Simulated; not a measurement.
Records of electronic-structure calculations.

```
! title: Anharmonic phonons and stability of Tl (Thallium, P6_3/mmc)
! method: DFT PBEsol, scalar-relativistic, plane waves, PAW; PAW set soft_1
! program: unnamed code
! settings of one run: cutoff 420 eV, 8×8×4 k-mesh, Methfessel-Paxton occupations, smearing width 0.2 eV, search for lower states off, temperatures (150, 300, 450, 550) K, max frames 96, frequency error target 3 cm⁻¹ or %, atoms in the supercell 16, 2×2×2 supercell, PAW set soft 1
! cost: 5 runs, 50 min in all on 8 threads of Arm Neoverse N1, shared host (the runs of this entry)
! notes: The program’s warnings: vibrations at or below zero. The pressure column includes 0.59 GPa of the lattice at rest on the supercell’s coarser k-mesh; in the Gaussian the ions’ motion adds +1.45 GPa at 550 K, from the supercell’s own modes alone. The cell is held fixed, the 16-atom supercell samples only its own wavevectors, and linewidths are not included; the verdicts are statistical.
! 150 K: undecided; softest mode -5.57 cm⁻¹ (harmonic -29.9); pressure 1.05 GPa
! 300 K: undecided; softest mode 10.6 cm⁻¹ (harmonic -29.9); pressure 1.44 GPa
! 450 K: stable; softest mode 12.8 cm⁻¹ (harmonic -29.9); pressure 1.82 GPa
! 550 K: stable; softest mode 13.0 cm⁻¹ (harmonic -29.9); pressure 2.04 GPa
CELL_PARAMETERS angstrom
3.46703 0.00000 0.00000
-1.73351 3.00253 0.00000
0.00000 0.00000 5.49011
ATOMIC_POSITIONS crystal
Tl 0.33333 0.66667 0.25000
Tl 0.66667 0.33333 0.75000
```

[Logs are printed without paths, hosts, clocks, repeated set-up lines and the standing remarks that a program may print on its own settings, such as how far it seeks lower states.]

[Hosts, paths, dates, database ids (printed as entryN), source tags and the programs' standing remarks are cut or masked in the printed files.]

[A step with changed settings may run another functional than the one named; its input shows which.]

[Pressures of single members of a volume series are the stress at the run's cutoff; with an incomplete basis they can lie off −dE/dV of the same runs, and they are not shown converged.]
